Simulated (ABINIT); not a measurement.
## Quasiparticle gap of BiOBr (P4/nmm) in ABINIT

How does a plane-wave GW calculation on BiOBr (P4/nmm) run from the first input to the gap?

Main program and level: ABINIT 10.8.3; PBEsol and many-body steps on it, plane waves.

This is a report of a sequence of runs, with most program output left out.

The database entry behind the starting cell differs from later determinations by our own check (0.1 to 0.3 % short, probably kX units), so it need not match the best structure at ambient conditions.

### Step 1. Starting point

It takes space group P4/nmm (No. 129, tetragonal). Conventional cell: a = 3.916 Å, b = 3.916 Å, c = 8.077 Å, α = 90.00°, β = 90.00°, γ = 90.00°. Nearest to Bi lie 4 O at 2.32 Å and 4 Br at 3.18 Å. Nearest to Br lie 4 Bi at 3.18 Å. O has 4 Bi at 2.32 Å nearest. Farther neighbours and most contacts between anions are not listed.

The cell and positions come from the Crystallography Open Database and are kept as given unless a step says otherwise. Spin-orbit coupling is left out unless a step names it.

### Step 2. Ground state

This step: ABINIT 10.8.3; DFT, PBEsol, plane waves, norm-conserving pseudopotentials.

The ground-state density comes first.

Input file run.abi:

```
acell 3*1.0 Angstrom
rprim 
  3.916000000000 0.000000000000 0.000000000000
  0.000000000000 3.916000000000 0.000000000000
  0.000000000000 0.000000000000 8.077000000000
ntypat 3
znucl 83 35 8
natom 6
typat 1 1 2 2 3 3
xred 
  0.000000000000 0.500000000000 0.154000000000
  0.500000000000 0.000000000000 0.846000000000
  0.000000000000 0.500000000000 0.653000000000
  0.500000000000 0.000000000000 0.347000000000
  0.000000000000 0.000000000000 0.000000000000
  0.500000000000 0.500000000000 0.000000000000
pp_dirpath "pseudos"
pseudos "Bi.upf, Br.upf, O.upf"
ecut 42
ngkpt 6 6 4
nshiftk 1
shiftk 0 0 0
kptopt 1
chksymbreak 0
nband 53
occopt 1
tolvrs 1e-10
nstep 60
prtwf 0
optforces 0
optstress 0
indata_prefix "in"
outdata_prefix "out"
tmpdata_prefix "tmp"
```

Started as:

```console
$ OMP_NUM_THREADS=1 mpirun -n 8 abinit run.abi > log
```

It took 3.9 min on 8 MPI ranks of Intel Xeon Platinum 8488C (Sapphire Rapids), shared host; peak memory 1.2 GiB.

Numbers from this step:

| Item | Value |
| --- | --- |
| total energy | -20891.8818 eV |
| gap | 2.150 eV |
| k of the valence top | 0.3333, 0, 0.5 |
| k of the conduction bottom | 0, 0, 0.5 |
| least direct gap | 2.277 eV |

The gap is indirect, with the least direct gap 0.13 eV higher.

### Step 3. Bands along the symmetry lines

The cheap functional maps the bands first; the places of the edges decide which points the dearer methods must see.

Input file run.abi:

```
acell 3*1.0 Angstrom
rprim 
  3.916000000000 0.000000000000 0.000000000000
  0.000000000000 3.916000000000 0.000000000000
  0.000000000000 0.000000000000 8.077000000000
ntypat 3
znucl 83 35 8
natom 6
typat 1 1 2 2 3 3
xred 
  0.000000000000 0.500000000000 0.154000000000
  0.500000000000 0.000000000000 0.846000000000
  0.000000000000 0.500000000000 0.653000000000
  0.500000000000 0.000000000000 0.347000000000
  0.000000000000 0.000000000000 0.000000000000
  0.500000000000 0.500000000000 0.000000000000
pp_dirpath "pseudos"
pseudos "Bi.upf, Br.upf, O.upf"
ecut 42
iscf -2
irdden 1
kptopt 0
nkpt 75
kpt 
  0.00000000 0.00000000 0.00000000
  0.00000000 0.06250000 0.00000000
  0.00000000 0.12500000 0.00000000
  0.00000000 0.18750000 0.00000000
  0.00000000 0.25000000 0.00000000
  0.00000000 0.31250000 0.00000000
  0.00000000 0.37500000 0.00000000
  0.00000000 0.43750000 0.00000000
  0.00000000 0.50000000 0.00000000
  0.06250000 0.50000000 0.00000000
  0.12500000 0.50000000 0.00000000
  0.18750000 0.50000000 0.00000000
  0.25000000 0.50000000 0.00000000
  0.31250000 0.50000000 0.00000000
  0.37500000 0.50000000 0.00000000
  0.43750000 0.50000000 0.00000000
  0.50000000 0.50000000 0.00000000
  0.43750000 0.43750000 0.00000000
  0.37500000 0.37500000 0.00000000
  0.31250000 0.31250000 0.00000000
  0.25000000 0.25000000 0.00000000
  0.18750000 0.18750000 0.00000000
  0.12500000 0.12500000 0.00000000
  0.06250000 0.06250000 0.00000000
  0.00000000 0.00000000 0.00000000
  0.00000000 0.00000000 0.06250000
  0.00000000 0.00000000 0.12500000
  0.00000000 0.00000000 0.18750000
  0.00000000 0.00000000 0.25000000
  0.00000000 0.00000000 0.31250000
  0.00000000 0.00000000 0.37500000
  0.00000000 0.00000000 0.43750000
  0.00000000 0.00000000 0.50000000
  0.00000000 0.06250000 0.50000000
  0.00000000 0.12500000 0.50000000
  0.00000000 0.18750000 0.50000000
  0.00000000 0.25000000 0.50000000
  0.00000000 0.31250000 0.50000000
  0.00000000 0.37500000 0.50000000
  0.00000000 0.43750000 0.50000000
  0.00000000 0.50000000 0.50000000
  0.06250000 0.50000000 0.50000000
  0.12500000 0.50000000 0.50000000
  0.18750000 0.50000000 0.50000000
  0.25000000 0.50000000 0.50000000
  0.31250000 0.50000000 0.50000000
  0.37500000 0.50000000 0.50000000
  0.43750000 0.50000000 0.50000000
  0.50000000 0.50000000 0.50000000
  0.43750000 0.43750000 0.50000000
  0.37500000 0.37500000 0.50000000
  0.31250000 0.31250000 0.50000000
  0.25000000 0.25000000 0.50000000
  0.18750000 0.18750000 0.50000000
  0.12500000 0.12500000 0.50000000
  0.06250000 0.06250000 0.50000000
  0.00000000 0.00000000 0.50000000
  0.00000000 0.50000000 0.00000000
  0.00000000 0.50000000 0.06250000
  0.00000000 0.50000000 0.12500000
  0.00000000 0.50000000 0.18750000
  0.00000000 0.50000000 0.25000000
  0.00000000 0.50000000 0.31250000
  0.00000000 0.50000000 0.37500000
  0.00000000 0.50000000 0.43750000
  0.00000000 0.50000000 0.50000000
  0.50000000 0.50000000 0.00000000
  0.50000000 0.50000000 0.06250000
  0.50000000 0.50000000 0.12500000
  0.50000000 0.50000000 0.18750000
  0.50000000 0.50000000 0.25000000
  0.50000000 0.50000000 0.31250000
  0.50000000 0.50000000 0.37500000
  0.50000000 0.50000000 0.43750000
  0.50000000 0.50000000 0.50000000
istwfk *1
nband 53
nbdbuf 2
tolwfr 1e-08
nstep 40
prtwf 0
prtvol 0
indata_prefix "in"
outdata_prefix "out"
tmpdata_prefix "tmp"
```

Run time: 3.7 min. Hardware: 8 MPI ranks; peak memory 1.4 GiB; 30 min of CPU time.

This step gave:

```
gap                        : 2.096 eV
k of the valence top       : 0, 0.375, 0.5
k of the conduction bottom : 0, 0, 0.4375
least direct gap           : 2.277 eV
```

The gap is 2.096 eV, −0.054 eV from the run before at this level.

The electronic bands at the labelled points (eV, zero at the top of the highest filled band):

```
    point  band 43  band 44  band 45  band 46  band 47  band 48  band 49  band 50
        Γ    -1.07    -0.80    -0.80    -0.72     2.29     3.22     4.90     4.90
  halfway    -0.65    -0.55    -0.35    -0.16     3.86     4.13     4.17     4.66
        X    -0.57    -0.57    -0.15    -0.15     4.28     4.28     4.83     4.83
  halfway    -0.99    -0.99    -0.97    -0.97     3.96     3.96     4.90     4.90
        M    -1.04    -1.04    -0.81    -0.81     3.28     3.28     5.06     5.06
  halfway    -0.89    -0.50    -0.39    -0.38     3.41     4.46     4.82     4.83
        Γ    -1.07    -0.80    -0.80    -0.72     2.29     3.22     4.90     4.90
  halfway    -1.06    -0.62    -0.62    -0.45     2.17     2.86     4.81     4.81
        Z    -0.96    -0.49    -0.49    -0.18     2.10     2.43     4.72     4.72
  halfway    -0.92    -0.53    -0.44    -0.24     3.64     3.92     4.74     4.77
        R    -0.58    -0.58    -0.11    -0.11     4.10     4.10     4.88     4.88
  halfway    -1.09    -1.09    -0.52    -0.52     3.58     3.58     5.34     5.34
        A    -1.16    -1.16    -1.04    -1.04     3.97     3.97     5.28     5.28
  halfway    -1.18    -1.05    -0.36    -0.30     3.05     4.31     5.03     5.17
        Z    -0.96    -0.49    -0.49    -0.18     2.10     2.43     4.72     4.72
jump to X    -0.57    -0.57    -0.15    -0.15     4.28     4.28     4.83     4.83
  halfway    -0.57    -0.57    -0.13    -0.13     4.19     4.19     4.86     4.86
        R    -0.58    -0.58    -0.11    -0.11     4.10     4.10     4.88     4.88
jump to M    -1.04    -1.04    -0.81    -0.81     3.28     3.28     5.06     5.06
  halfway    -1.04    -1.04    -0.98    -0.98     3.59     3.59     5.17     5.17
        A    -1.16    -1.16    -1.04    -1.04     3.97     3.97     5.28     5.28
```

### Step 4. Empty states on the mesh, 4×4×2 mesh, 359 bands

The sums over transitions need many empty states on a uniform mesh; this step solves for them.

Input file run.abi:

```
acell 3*1.0 Angstrom
rprim 
  3.916000000000 0.000000000000 0.000000000000
  0.000000000000 3.916000000000 0.000000000000
  0.000000000000 0.000000000000 8.077000000000
ntypat 3
znucl 83 35 8
natom 6
typat 1 1 2 2 3 3
xred 
  0.000000000000 0.500000000000 0.154000000000
  0.500000000000 0.000000000000 0.846000000000
  0.000000000000 0.500000000000 0.653000000000
  0.500000000000 0.000000000000 0.347000000000
  0.000000000000 0.000000000000 0.000000000000
  0.500000000000 0.500000000000 0.000000000000
pp_dirpath "pseudos"
pseudos "Bi.upf, Br.upf, O.upf"
ecut 42
ngkpt 4 4 2
nshiftk 1
shiftk 0 0 0
kptopt 1
chksymbreak 0
iscf -2
irdden 1
istwfk *1
nband 359
nbdbuf 32
tolwfr 1e-09
nstep 60
prtvol 0
indata_prefix "in"
outdata_prefix "out"
tmpdata_prefix "tmp"
```

Elapsed: 17 min, on 8 MPI ranks; peak memory 1.4 GiB.

Numbers from this step:

| Property | Result |
| --- | --- |
| gap | 2.211 eV |
| k of the valence top | 0.5, 0, 0.5 |
| k of the conduction bottom | 0, 0, 0.5 |
| least direct gap | 2.277 eV |
| k points computed | 12 |
| lowest point of the top converged band, above the valence top | 90.7935 eV |

On this mesh the gap is 2.211 eV. The earlier step found 2.150 eV, so this mesh misses an edge.

### Step 5. Screening, 4×4×2 mesh, 160 bands, screening to 114.3 eV

The RPA dielectric matrix is built and inverted for each q.

This step: RPA screening on PBEsol, plane waves, norm-conserving pseudopotentials.

run.abi: that of step 4 with these lines changed.

```diff
@@ -24,10 +24,11 @@
 chksymbreak 0
-iscf -2
-irdden 1
 istwfk *1
-nband 359
-nbdbuf 32
-tolwfr 1e-09
-nstep 60
-prtvol 0
+occopt 1
+irdwfk 1
+optdriver 3
+nband 160
+ecuteps 4.2
+inclvkb 2
+awtr 1
+symchi 1
 indata_prefix "in"
```

Wall time 7.6 min (8 MPI ranks); peak memory 6.7 GiB.

This step gave:

- ε∞ with local fields, on this mesh, along the program's q direction: 6.770
- the same without local fields: 7.728
- plasma frequency: 32.00 eV
- plane waves in the screening matrix: 347

Local fields lower ε∞ by 12 %. On a Γ-centred mesh this coarse the value itself is usually too large, while a short band sum pulls it down.

### Step 6. Self-energy, 4×4×2 mesh, 160 bands, screening to 114.3 eV

The self-energy is evaluated for the states that the input lists, and the levels follow from it, in one-shot runs by the linearised quasiparticle equation.

This step: G0W0 on PBEsol, plane waves, norm-conserving pseudopotentials.

run.abi: that of step 5 with these lines changed.

```diff
@@ -27,8 +27,19 @@
 irdwfk 1
-optdriver 3
+optdriver 4
 nband 160
+gwcalctyp 0
+ecutsigx 42
+symsigma 1
+nkptgw 3
+kptgw 
+  0.5000000000 0.0000000000 0.5000000000
+  0.0000000000 0.0000000000 0.5000000000
+  0.0000000000 0.0000000000 0.0000000000
+bdgw 
+  45 48
+  44 48
+  44 48
 ecuteps 4.2
-inclvkb 2
-awtr 1
-symchi 1
+irdscr 1
+ppmodel 1
 indata_prefix "in"
```

The job ended after 43 s (8 MPI ranks; peak memory 4.6 GiB).

This step gave:

```
G0W0 gap on the points computed              : 3.635 eV
starting gap on the mesh                     : 2.211 eV
k of the valence top                         : 0.5, 0, 0.5
k of the conduction bottom                   : 0, 0, 0.5
Z at the valence top                         : 0.801
Z at the conduction bottom                   : 0.833
least direct G0W0 gap on the computed points : 4.212 eV
```

The gap on the mesh goes from 2.21 eV to 3.63 eV, a correction of +1.42 eV. The start differs from the 2.15 eV found before because the two sample other k points.

Limits: finite bands, cutoff and mesh; no spin-orbit coupling; coarse k mesh. v1 is the top filled band, c1 the lowest empty one. Levels before and after the correction, in eV, zero at the valence-band top of each column:

```
           conduction bottom  valence top
Kohn-Sham               2.21         0.00
     G0W0               3.63         0.00
```

```
                       level  energy (eV)
Kohn-Sham  (0.5 0 0.5) v2-v1        0.000
Kohn-Sham  (0.5 0 0.5) c1-c2        4.214
Kohn-Sham    (0 0 0.5) v3-v2       -0.379
Kohn-Sham       (0 0 0.5) v1       -0.065
Kohn-Sham       (0 0 0.5) c1        2.211
Kohn-Sham       (0 0 0.5) c2        2.544
     G0W0  (0.5 0 0.5) v2-v1        0.000
     G0W0  (0.5 0 0.5) c1-c2        5.774
     G0W0    (0 0 0.5) v3-v2       -0.897
     G0W0       (0 0 0.5) v1       -0.577
     G0W0       (0 0 0.5) c1        3.635
     G0W0       (0 0 0.5) c2        4.062
```

### Step 7. Where the time went

Times are wall times on 8 MPI ranks of Intel Xeon Platinum 8488C (Sapphire Rapids), shared host, good to a factor of about two.

```
                          step     time  share  memory (GiB)
                  ground state  3.9 min   12 %           1.2
bands along the symmetry lines  3.7 min   11 %           1.4
      empty states on the mesh   17 min   51 %           1.4
                     screening  7.6 min   23 %           6.7
                   self-energy     43 s    2 %           4.6
```

### Step 8. Summary of results

```
PBEsol gap                           : 2.10 eV, indirect
G0W0 gap on the mesh                 : 3.63 eV
G0W0 gap over the zone (rigid shift) : 3.52 eV
GW settings                          : 4×4×2 mesh, 160 bands, screening to 114.3 eV, Godby-Needs plasmon pole
known limits                         : not at the basis limit; no spin-orbit coupling; coarse k mesh
```

In words: G0W0 moves the gap on the mesh from 2.21 eV to 3.63 eV (+1.42 eV), with Z of 0.80 and 0.83 at the edges. The mesh misses the band edges by 0.12 eV in all; a rigid shift gives 3.52 eV for the zone. Local fields lower the RPA ε∞ on this mesh from 7.73 to 6.77; a Γ-centred mesh this coarse tends to raise both, most where the direct gap is narrow, while a short band sum lowers them. Only 3 of the mesh's irreducible points were corrected, so a valley elsewhere could overtake. The dearest step here is «empty states on the mesh». Bands and cutoff are finite, so the gap is not at the basis limit. The miss can reach some tenths of an eV and take either sign; the mesh is an error of its own. In the G0W0 run levels were corrected at 3 k points alone, so a gap called «on the mesh» is the least over those, and an edge elsewhere would be missed. A denser mesh or path gives a starting gap of 2.10 eV: the GW mesh misses a band edge, so its gaps are not the fundamental one. The 4×4×2 mesh is coarse for this cell, which bears on the long-range parts of exchange and screening. Where an edge is built on 6p states of lead, bismuth or thallium, scalar-relativistic gaps usually stand too wide, by a few tenths to over one eV. The many-body steps are scalar-relativistic: spin-orbit coupling is not in them.

[Paths, hosts, dates, memory and timing lines, banners, echoed tables and standing remarks are left out of the program output.]

[Logs are printed without paths, hosts, clocks, repeated set-up lines and the standing remarks that a program may print on its own settings, such as how far it seeks lower states.]

[Runs of the session that timed out or met a known fault of the program may be left out.]

[Hosts, paths, dates, database ids (printed as entryN), source tags and the programs' standing remarks are cut or masked in the printed files.]

[G0W0 gaps are taken among the corrected bands and points alone; a level outside them can change the order at an edge.]

[Where the unnamed code stands beside ABINIT at settings called matched, ABINIT's density can come from a denser mesh and the files from another edition; pairs whose starting gaps differed by over 0.03 eV were left out, so agreement reads better than it is.]
